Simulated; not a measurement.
# AlN (F-43m): V_Al-O_N, q = −1, part 2 of 2

Wanted: the geometry of V_Al-O_N at charge −1 in AlN (F-43m), and the states that it brings. We take a cell of 54 host atoms with 1 site emptied and O put on another atom's site.

Plane-wave PAW DFT, r2SCAN; relaxation and single points of a defect supercell at fixed charge in a uniform background.

So far: Starting point; Geometry, r2SCAN.

## 3. Single point on the relaxed structure

Level of this step: plane-wave PAW DFT, r2SCAN; single point of a charged defect supercell on the structure relaxed with r2SCAN; PAW set soft_1.

The relaxed structure is kept and the sampling changed to a 2×2×2 shifted mesh. This run also reports how far each state near the gap is spread, and the spin density at the nuclei.

The sampling is now a 2×2×2 shifted mesh.

Input file qm1_M1.point/input.yaml:

```yaml
crystal:
  checkpoint: "../qm1_M1.relax.run"
  host: checkpoint
total_charge: -1
basis:
  ecutwfc: 500
  xc_grid: 2
hamiltonian:
  xc: r2scan
  pseudopotentials: { kind: paw, paw: { folder: soft_1 } }
kpoints:
  mp_grid: { grid: [2, 2, 2], shift: [0.5, 0.5, 0.5] }
magnetization:
  spin_polarized: true
  initial_magnetization: 1
  spin_locking: { lock_magnetization: hard }
scf:
  occupations: { method: fermi_dirac, width: 0.01 }
  max_iter: 80
output:
  forces: true
  eigenvalues: true
  charged_corrections:
    epsilon: 4.64
    static_epsilon: 8.51
    defect_position: [0.375, 0.541667, 0.708333]
  eigenstates: { localisation: true }
  populations: true
  efg: {}
checkpoint:
  read: "../qm1_M1.relax.run"
  write: "../qm1_M1.point.run"
  compress: false
  write_wavefunctions: false
  write_every: 100000
```

Command:

```bash
dft run input.yaml --threads 4 --pin off --max-ram 7536MiB --backend cpu --events-out ev --progress --plain --runs-dir out
```

Numbers of over 12 decimals in the logs are rounded to 6 here.

Output:

```text
[...]
crystal.checkpoint: the structure is that of <dir>, a `relax` run, at its step 6: its result, under r2scan at a charge of -1 e; 53 atoms read, 0 with a starting moment; crystal.structure_sha256 for this input is
[...]
Crystal: 53 atoms, lattice volume = 563.102 Å³
Basis set: ecut = 500 eV, 14331 PW (Γ), exchange–correlation on 144×144×144 points (8 copies of the dense FFT grid, shifted against one another)
Bands: 161, of which v1, the nominal top of the filled ones, is band 108 counted from 1 (107 counted from 0)
Symmetry: 1 space group operations
[...]
k-points: 4 of 8 (time reversal used)
[...]
Stability of the state it starts from, as read at its close in the collinear treatment: not read, because the mixer in use, unlike msr1, does not test its closes by its own steps (another_mixer); its run was given moments
Starting moments: Σ|m| = 1 μB on 53 of 53 sites; this step starts from the density that it was given
[...]
SCF iter  14: F=-24696.206522 eV  HF=-24696.206522 eV  |F-HF|=3.91e-9  |Δ(HF+E_count)|=   2.16e-8  Δρ=8.49e-7 (↑8.09e-7 ↓8.49e-7)  dr2=1.10e-8  dr2_τ=1.66e-10  dr2_m=4.41e-10  M=1.000 μB ∫|m|=1.160 μB  ethr=3.31e-11  ⟨swp⟩=3.8  Hψ=2860  notcnv=0
SCF 1 converged in 14 iterations: F = -24696.206522 eV  dr2 = 1.10e-8
[...]
this state was not tested for a lower state beside it, because the mixer in use, unlike msr1, does not test its closes by its own steps (another_mixer; see scf.mixing.algorithm and scf.lower_state_search)
SCF converged after 14 iterations
Magnetization: 1.0000 μB (108.0000 up, 107.0000 down)
Absolute magnetization: 1.1618 μB (∫|ρ↑−ρ↓|, with the PAW one-centre terms)
[...]
Per-site moments (μB) at R_I (Å): [(7.884776111904002e-6, 0.778177), (-0.000126398, 0.779395), (7.149121413370595e-6, 0.778217), [... 50 left out ...]
Free energy (F): -24696.206522 eV
[...]
Internal energy: -24696.206520 eV  (E = F + TS)
E sigma→0 (E₀):  -24696.206521 eV
Entropy (-TS):   -0.000002 eV (-0.000 meV/atom)
Fermi energy:    7.894116 (↑ 9.039570, ↓ 7.894116) eV
[...]
--- Forces (eV/Å), atoms counted from 1 ---
  atom   1  Al     0.05752969     0.02342721     0.01456223
  atom   2  N     -0.07266728    -0.04196225    -0.03909129
  [... 5 atoms left out ...]
  atom   8  N     -0.03306086     0.01848450    -0.07841797
  [... 3 atoms left out ...]
  atom  12  N     -0.08096323    -0.06009315    -0.11276581
  [... 5 atoms left out ...]
  atom  18  N     -0.06150758     0.07160323     0.05747075
  [... 6 atoms left out ...]
  atom  25  Al    -0.01646371    -0.00067215    -0.04302479
  [... 3 atoms left out ...]
  atom  29  Al     0.09768818    -0.03279955     0.09765618
  atom  30  O      0.06645253    -0.04582990     0.05172043
  atom  31  Al     0.26770176     0.22242916    -0.37063856
  [... 2 atoms left out ...]
  atom  34  N      0.05387707     0.07958796    -0.06214788
  atom  35  N     -0.11789894    -0.10314787    -0.11099874
  [... 10 atoms left out ...]
  atom  46  Al    -0.05685414     0.01332895    -0.01246504
  [... 7 atoms left out ...]
  max |Σ_I F_I| component: 4.50e-2 eV/Å
--- PAW observables at the nuclei: V_zz in 10²¹ V/m², potentials from the cell's mean, atoms counted from 1 ---
  [... 14 lines on atoms farther from the defect left out ...]
  atom   8  N  V_zz =    +0.553333   η = 0.8886   by run symmetry: allowed
            electrostatic potential = -515.927932 V   contact ρ = 1410.980199 e/Å³   contact ρ_s (e/Å³): all electrons -0.007386, valence -0.007195
  [... 6 lines on atoms farther from the defect left out ...]
  atom  12  N  V_zz =    +0.532349   η = 0.6865   by run symmetry: allowed
[...]
atom  18  N  V_zz =    +4.185561   η = 0.0065   by run symmetry: allowed
[...]
atom  25  Al V_zz =    +1.752441   η = 0.3946   by run symmetry: allowed
[...]
atom  29  Al V_zz =    +1.891828   η = 0.4288   by run symmetry: allowed
[...]
atom  30  O  V_zz =    -6.742861   η = 0.0122   by run symmetry: allowed
[...]
atom  31  Al V_zz =    -2.460449   η = 0.1795   by run symmetry: allowed
[...]
atom  34  N  V_zz =    +2.380370   η = 0.0180   by run symmetry: allowed
[...]
atom  35  N  V_zz =    +0.469936   η = 0.1976   by run symmetry: allowed
[...]
atom  46  Al V_zz =    +1.710142   η = 0.3266   by run symmetry: allowed
[...]
--- Charged-cell corrections in eV (Makov–Payne, q = -1.000 e, ε = 4.640 of the electrons, 8.510 with the ions) ---
[...]
E_corr1          = +0.542727  (monopole, q²α_M/2εL)
  F Makov-Payne    = n/a  (the rows are of the electrons' constant alone; dft place-levels tells what screens the charge)
[...]
--- Band table (eV; the first three rows and the last of 8) ---
[...]
[... further k-points left out ...]
--- Löwdin populations: 53 sites ---
  site symbol       q [e]    m [muB]
     0     Al      1.8978     0.0001
     1      N      6.0528    -0.0002
  [... 5 atoms left out ...]
     7      N      6.0575     0.0001
  [... 3 atoms left out ...]
    11      N      6.0583     0.0000
  [... 5 atoms left out ...]
    17      N      5.9197     0.4618
  [... 6 atoms left out ...]
    24     Al      1.8261    -0.0006
  [... 3 atoms left out ...]
    28     Al      1.8219    -0.0010
    29      O      6.8411     0.0001
    30     Al      1.9041    -0.0062
  [... 2 atoms left out ...]
    33      N      5.9763     0.3247
    34      N      6.0447     0.1620
  [... 10 atoms left out ...]
    45     Al      1.8260    -0.0003
  [... 7 atoms left out ...]
  spilling = 0.008274 (of n_electrons = 215.000000)
```

It took 2 min on 4 threads of Arm Neoverse V1, shared host; peak memory 2.9 GiB; 7.9 min of CPU time.

In the SCF lines HF is the Harris–Foulkes energy and dr2 the Hartree energy of the density residual, in eV; the loop may stop once dr2 is under the threshold and the program's other checks hold. Hψ counts applications of the Hamiltonian.

Under r2SCAN at a 2×2×2 shifted mesh the largest force component on this structure is 0.37 eV/Å, so it isn't at rest in these settings.

From eigenstates.tsv, first k-point; energies on the run's zero. The participation number counts the atoms that a state is spread over, of 53; bands count from 0.

```
spin  band  energy (eV)  occupation  participation  largest share on  share
down   101        6.105        1.00           20.9               N35   0.12
down   102        6.142        1.00           18.8               N34   0.14
down   103        6.241        1.00           24.4               N35   0.11
down   104        6.256        1.00           17.5               N35   0.15
down   105        6.886        1.00            6.6               N35   0.30
down   106        7.779        1.00            4.7               N35   0.38
down   107        8.227        0.00            3.6               N18   0.41
down   108       11.480        0.00           47.5              Al36   0.03
down   109       11.517        0.00           46.8               Al9   0.04
down   110       11.605        0.00           47.5              Al11   0.03
down   111       11.682        0.00           49.1               N43   0.04
  up   102        6.053        1.00           25.0               N34   0.08
  up   103        6.139        1.00           21.4               N35   0.12
  up   104        6.200        1.00           17.6               N35   0.15
  up   105        6.372        1.00           15.1               N18   0.14
  up   106        7.039        1.00            5.4               N18   0.30
  up   107        7.202        1.00            4.1               N34   0.38
  up   108       11.473        0.00           47.9              Al36   0.03
  up   109       11.508        0.00           46.8               Al9   0.04
  up   110       11.600        0.00           47.5              Al11   0.03
  up   111       11.663        0.00           49.1               N43   0.04
  up   112       12.328        0.00           44.8              Al11   0.03
```

Under r2SCAN at the first k-point of a 2×2×2 shifted mesh, the highest filled state is spin down, spread over 5 of 53 atoms, and the lowest empty one, 0.45 eV above it, is spin down, spread over 4 of 53 atoms.

Löwdin populations of the atoms near the centre, and their excess over far atoms of the same element, which can also hold differences between inequivalent host sites (the log counts sites from 0):

```csv
atom,distance from the centre (Å),electrons,excess
O30,1.19,6.841,-
Al25,2.38,1.826,-0.072
Al29,2.38,1.822,-0.076
Al46,2.38,1.826,-0.072
N35,2.54,6.045,-0.010
N34,2.57,5.976,-0.078
N18,2.58,5.920,-0.135
N12,3.20,6.058,0.004
```

The largest moments in the atoms' spheres: N18 0.31, N34 0.22, N35 0.11, N49 0.05, N53 0.03, N32 0.02 μB.

Contact couplings A = (2/3) μ0 ge μB gN μN ρs / (2S h), for each element's most abundant magnetic isotope:

```
atom  isotope  distance from the centre (Å)  contact spin density (e/Å³)  A (MHz)
 N18      14N                          2.58                        0.482     23.1
Al13     27Al                          3.21                       -0.125    -21.5
Al17     27Al                          3.22                       -0.111    -19.1
 Al5     27Al                          3.90                       -0.106    -18.3
 N34      14N                          2.57                        0.348     16.7
Al50     27Al                          3.21                      -0.0911    -15.7
Al33     27Al                          3.22                      -0.0796    -13.7
Al21     27Al                          3.89                      -0.0769    -13.3
 N35      14N                          2.54                        0.173      8.3
Al23     27Al                          3.86                      -0.0403     -7.0
```

From the caveats of place-levels on the r2SCAN run of this state at a 2×2×2 shifted mesh, each cut to its opening words:

- charge −1 (1 μB): it parts from the run at its places by a charge that spreads by about 1.7 Å along one vector (1.3 Å or more is wide), by its potential at epsilon 4.64, taken [...]
- charge −1 (1 μB): the host's ions (past the first shell or, of a walk that freed a part, those that it held) aren't shown at rest: they stand up to 0.059 Å off their sites, 0.80 [...]
- charge −1 (1 μB): the far atoms show a dipole or second moment of the defect's charge, for which the correction takes or leaves out 0.381 eV: further moments aren't read, and [...]
- charge −1 (1 μB): its displacements don't fall off away from the defect: farther atoms stand 0.012 Å off the host's places
- charge −1 (1 μB): flagged: stability check not made

## 4. Results

```yaml
charge: −1
total_moment: 1.00 μB, locked in the input
energy_gained_in_the_first_finished_relaxation_of_this_state_as_set_up: 2.44 eV, from the randomly displaced start
largest_displacement_from_the_ideal_sites: 0.25 Å
atoms_nearest_to_the_centre: O 1.19, Al 2.38, Al 2.38, Al 2.38, N 2.54, N 2.57, N 2.58 Å
correction_by_place_levels_image_charge_and_alignment_r2scan: 0.67 eV
highest_filled_state_at_the_first_k_point: spin down, spread over 5 of 53 atoms
lowest_empty_state_at_the_first_k_point: 0.45 eV above it, spin down, spread over 4 of 53 atoms
largest_moment_in_an_atom_s_sphere: 0.31 μB on N18
```

At charge −1 the cell relaxes by 2.44 eV from its start (a figure that depends in part on that start) in its first finished relaxation; after the last one (r2SCAN) atoms stand up to 0.25 Å from the ideal sites; at the first k-point the highest filled state is spread over 5 of 53 atoms and the lowest empty one lies 0.45 eV above it. place-levels (r2SCAN) holds charge −1 at 1 μB, and puts (0/−1) at 1.80 eV and (−1/−2) at 2.50 eV above the valence top, with a gap of 3.92 eV. The energy fell by 2.440 eV from the randomly displaced start; against the sites as typed, O30 ends farthest off, by 0.25 Å, once the mean shift is taken out. Against a neutral run at the same places, place-levels reads the difference in charge as wide (1.65 Å where it is widest against the cell, wide from 1.31 Å); the carrier so read can be that of either run. Keep in mind: r2SCAN makes the gap too small and tends to spread out bound carriers; force components of up to 0.37 eV/Å remain in a run at the final settings.

[Logs are printed without paths, hosts, clocks, repeated set-up lines and the standing remarks that a program may print on its own settings, such as how far it seeks lower states.]

[Hosts, paths, dates, database ids (printed as entryN), source tags and the programs' standing remarks are cut or masked in the printed files.]

[A defect's name tells the site on which it was built; relaxed atoms can leave that site.]

[For some hosts the program warned that the k-mesh of the response run may be too coarse for force constants and the static dielectric constant; such warnings are not shown here.]
